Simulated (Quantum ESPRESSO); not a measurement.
# LaGaO3 (Pm-3m): the O K absorption edge, part 4 of 4

What does one-electron theory with a core hole give for the O K edge of LaGaO3 (Pm-3m)?

Quantum ESPRESSO 7.5; X-ray absorption near-edge structure, plane-wave PAW LDA, one-electron final states by a Lanczos continued fraction.

So far. Step 8 (Spectrum with FCH, O atom 3): The hole costs E(hole) − E(ground) = 520.53 eV, and the lowest empty level of the hole cell lies at 13.76 eV, which puts the zero at 534.28 eV. One term is added: -8.83 eV, since the hole is spin-paired here and a spin-polarised one costs that much less in the free atom (computed apart). The photon energy is then 525.45 eV.

## (14) Cell with FCH, O atom 3

Level of this step: plane-wave PAW DFT, LDA, scalar-relativistic, self-consistent field (Quantum ESPRESSO).

A smaller cell brings the holes closer; here they are 3.9 Å apart.

Changed against the first core-hole run: supercell atoms from 10 to 5.

File scf.in:

```
&control
   calculation='scf', prefix='x', pseudo_dir='../pp', outdir='tmp', tprnfor=.true.
/
&system
   ibrav=0, nat=5, ntyp=4, nbnd=25
   ecutwfc=75, ecutrho=560
   occupations='fixed'
   tot_charge=1
/
&electrons
   conv_thr=5.0e-08, electron_maxstep=120
   mixing_beta=0.5
/
ATOMIC_SPECIES
La 1.0 La.lda-spfn-kjpaw.UPF
Ga 1.0 Ga.lda-dnl-kjpaw.UPF
O0 1.0 O.lda-n-kjpaw-1sch.UPF
O 1.0 O.lda-n-kjpaw.UPF
CELL_PARAMETERS angstrom
  3.91345600 0.00000000 0.00000000
  0.00000000 3.91345600 0.00000000
  0.00000000 0.00000000 3.91345600
ATOMIC_POSITIONS crystal
La   0.50000000 0.50000000 0.50000000
Ga   0.00000000 0.00000000 0.00000000
O0   0.50000000 0.00000000 0.00000000
O    0.00000000 0.00000000 0.50000000
O    0.00000000 0.50000000 0.00000000
K_POINTS automatic
5 5 5 0 0 0
```

Started as:

```sh
> OMP_NUM_THREADS=1 mpirun --oversubscribe --bind-to none -np 4 pw.x -nk 4 -in scf.in > scf.out
```

What it wrote:

```text
     [... banner and references ...]
[banner, memory and clock lines left out]
using ibrav=0 with symmetry is DISCOURAGED, use correct ibrav instead

     G-vector sticks info

     bravais-lattice index     =            0
     lattice parameter (alat)  =       7.3954  a.u.
     unit-cell volume          =     404.4622 (a.u.)^3
     number of atoms/cell      =            5
     number of atomic types    =            4
     number of electrons       =        42.00
[...]
Forces acting on atoms (cartesian axes, Ry/au):

     atom    1 type  1   force =     0.00000000    0.00000000    0.00000000
     atom    2 type  2   force =     0.00000000    0.00000000    0.00000000
     atom    3 type  3   force =     0.00000000    0.00000000    0.00000000
     atom    4 type  4   force =     0.00000000    0.00000000    0.00000000
     atom    5 type  4   force =     0.00000000    0.00000000    0.00000000

     Total force =     0.000000     Total SCF correction =     0.000000

     XML data file, charge density, pseudopotentials, collected wavefunctions
[key lines of the parts left out:]
!    total energy              =    -851.97659162 Ry
convergence has been achieved in  16 iterations
```

Run time: 36 s. Hardware: 4 MPI ranks of Arm Neoverse V1, shared host; peak memory 0.33 GiB; 2.4 min of CPU time.

## (15) Spectrum with FCH, O atom 3

Changed against the first core-hole run: supercell atoms from 10 to 5.

File xspectra.in:

```
&input_xspectra
   calculation='xanes_dipole', edge='K'
   prefix='x', outdir='tmp', xiabs=3, xe0=12.4593
   xonly_plot=.false., x_save_file='xanes.sav'
   xniter=3000, xcheck_conv=20, xerror=0.005
   xcoordcrys=.false., xepsilon(1)=1, xepsilon(2)=0, xepsilon(3)=0
/
&plot
   xnepoint=413, xemin=-10, xemax=45, terminator=.true., cut_occ_states=.true.
   xgamma=0.4
/
&pseudos
   filecore='../O.wfc'
/
&cut_occ
   cut_desmooth=0.1, cut_stepl=0.05, cut_stepu=0.05, cut_ierror=1e-5
/
6 6 6 0 0 0
```

Started as:

```sh
> OMP_NUM_THREADS=1 mpirun --oversubscribe --bind-to none -np 4 xspectra.x -nk 4 -in xspectra.in > xspectra.out
```

What it wrote:

```text
     [... banner and references ...]
Reading input_file

     calculation: xanes_dipole

     xepsilon  [cartesian coordinates]:   1.000000   0.000000   0.000000

     xonly_plot: FALSE
        => complete calculation: Lanczos + spectrum plot

     filecore (core-wavefunction file): ../O.wfc

     main plot parameters:
        cut_occ_states: TRUE
        gamma_mode:  constant
        -> using xgamma [eV]:  0.40
        xemin [eV]: -10.00
        xemax [eV]:  45.00
        xnepoint:  413
        xe0 [eV]:  12.459300 (energy zero read in input file)

[...]
Results of STEP 1 successfully written in x_save_file
     x_save_file name:
     ->  xanes.sav
     x_save_file version:  2

     ... End STEP 1 ...

     ... Begin STEP 2 ...

     The spectrum is calculated using the following parameters:
        xe0 [eV]:   12.4593
        the occupied states are elimintate from the spectrum
        xemin [eV]: -10.00
        xemax [eV]:  45.00
        xnepoint:  413
        constant broadening parameter [eV]:    0.400
        Core level energy [eV]:  -543.1
         (from electron binding energy of neutral atoms in X-ray data booklet)

     Cross-section successfully written in xanes.dat

     ... End STEP 2 ...

                                END JOB XSpectra
```

Elapsed: 1.8 min, on 4 MPI ranks; peak memory 0.29 GiB; 7 min of CPU time.

These settings depart from the first run's and aren't meant as converged.

Against the first run the r.m.s. difference is 17 %. The highest intensity below 16 eV goes from 3.5 eV (2.50) to 3.8 eV (2.33).

| E (eV) | first run | this run |
| --- | --- | --- |
| -2.0 | 0.05 | 0.05 |
| -0.5 | 0.11 | 0.09 |
| 1.0 | 0.61 | 0.45 |
| 2.5 | 1.52 | 1.23 |
| 4.0 | 1.75 | 2.21 |
| 5.5 | 0.80 | 0.74 |
| 7.0 | 0.74 | 0.72 |
| 8.5 | 1.76 | 1.89 |
| 10.0 | 1.36 | 1.74 |
| 11.5 | 1.29 | 0.99 |
| 13.0 | 1.07 | 0.98 |
| 14.5 | 0.45 | 0.45 |
| 16.0 | 0.33 | 0.33 |
| 17.5 | 0.58 | 0.62 |
| 19.0 | 0.81 | 0.77 |
| 20.5 | 0.54 | 0.53 |
| 22.0 | 0.47 | 0.46 |
| 23.5 | 0.41 | 0.39 |
| 25.0 | 0.55 | 0.69 |
| 26.5 | 0.52 | 0.46 |
| 28.0 | 0.76 | 0.70 |
| 29.5 | 1.09 | 1.08 |
| 31.0 | 0.95 | 1.13 |

## (16) What the core hole does

Both curves are counted from their own zero, so only the shift of weight within the empty states shows.

| E (eV) | no hole | FCH |
| --- | --- | --- |
| -2.0 | 0.05 | 0.05 |
| -1.0 | 0.07 | 0.08 |
| 0.0 | 0.17 | 0.16 |
| 1.0 | 0.61 | 0.61 |
| 2.0 | 0.73 | 1.03 |
| 3.0 | 1.56 | 2.08 |
| 4.0 | 2.14 | 1.75 |
| 5.0 | 1.19 | 1.05 |
| 6.0 | 0.63 | 0.71 |
| 7.0 | 0.74 | 0.74 |
| 8.0 | 1.09 | 1.29 |
| 9.0 | 1.65 | 2.16 |
| 10.0 | 1.68 | 1.36 |
| 11.0 | 1.60 | 1.45 |
| 12.0 | 1.66 | 1.08 |
| 13.0 | 1.19 | 1.07 |
| 14.0 | 0.65 | 0.59 |
| 15.0 | 0.44 | 0.40 |
| 16.0 | 0.35 | 0.33 |
| 17.0 | 0.52 | 0.42 |
| 18.0 | 0.65 | 0.67 |
| 19.0 | 0.81 | 0.81 |
| 20.0 | 0.60 | 0.63 |
| 21.0 | 0.40 | 0.51 |
| 22.0 | 0.44 | 0.47 |
| 23.0 | 0.34 | 0.37 |
| 24.0 | 0.43 | 0.47 |
| 25.0 | 0.59 | 0.55 |
| 26.0 | 0.39 | 0.55 |
| 27.0 | 0.42 | 0.55 |
| 28.0 | 0.52 | 0.76 |
| 29.0 | 0.80 | 1.18 |
| 30.0 | 0.76 | 0.92 |
| 31.0 | 0.87 | 0.95 |
| 32.0 | 1.10 | 1.11 |

With each curve scaled to its own mean, the area from −2 to 6 eV with the hole is 7.3 against 6.7, and the centre of weight from −1 to 20 eV moves by -0.5 eV (first and strongest maxima below 20 eV: 4.1 eV (2.19), 9.6 eV (1.77) and 12.0 eV (1.67) without the hole, 3.5 eV (2.50), 8.9 eV (2.19) and 11.1 eV (1.46) with it); the shape changes all the same, by 25 % r.m.s.

## (17) Outcome

| Property | Result |
| --- | --- |
| absorber and edge | O K, atom 3 of the ground-state input (counted from 1) |
| surroundings | 2 Ga at 1.96 Å (linear, site symmetry 4/mmm) |
| highest intensity below 16 eV | 3.5 eV above the zero, height 2.50 |
| photon energy of the zero, with the added terms | 525.5 eV (raw 534.3 eV; LDA puts this hole about 4 eV below PBE, itself good to a few eV) |

What this shows: The O K edge of atom 3, with 2 Ga at 1.96 Å (linear, site symmetry 4/mmm), has its highest intensity of the first 16 eV at 3.5 eV above the zero, near 529 eV in photon energy (LDA puts this hole about 4 eV below PBE, itself good to a few eV), 2.5 times the mean level of the first 20 eV (Lorentzian half width 0.4 eV). With each curve scaled to its own mean, the area from −2 to 6 eV with the hole is 7.3 against 6.7, and the centre of weight from −1 to 20 eV moves by -0.5 eV (first and strongest maxima below 20 eV: 4.1 eV (2.19), 9.6 eV (1.77) and 12.0 eV (1.67) without the hole, 3.5 eV (2.50), 8.9 eV (2.19) and 11.1 eV (1.46) with it); the shape changes all the same, by 25 % r.m.s. Changing the core hole to XCH alters the shape by 27 % r.m.s., so the choice matters here. A cell with holes 3.9 Å apart changes the curve by 17 % r.m.s. (16 % after the best shift). The holes are only 5.5 Å apart, so the shape is probably not converged with cell size; no larger cell was run here. The structure is a computed Materials Project entry and may be a hypothetical form.

[Banner, clock and machine lines of the logs are left out without a mark of their own.]

[Logs are printed without paths, hosts, clocks, repeated set-up lines and the standing remarks that a program may print on its own settings, such as how far it seeks lower states.]

[Hosts, paths, dates, database ids (printed as entryN), source tags and the programs' standing remarks are cut or masked in the printed files.]

[Lists of maxima count a maximum above −3 eV only where it reaches 4 % of the highest in the window and stands out from its surroundings by 2 % of it (1.5 % where it reaches 55 %); shoulders and weaker maxima are passed over, and of the rest the first, up to two pre-edge ones and the few strongest are named.]
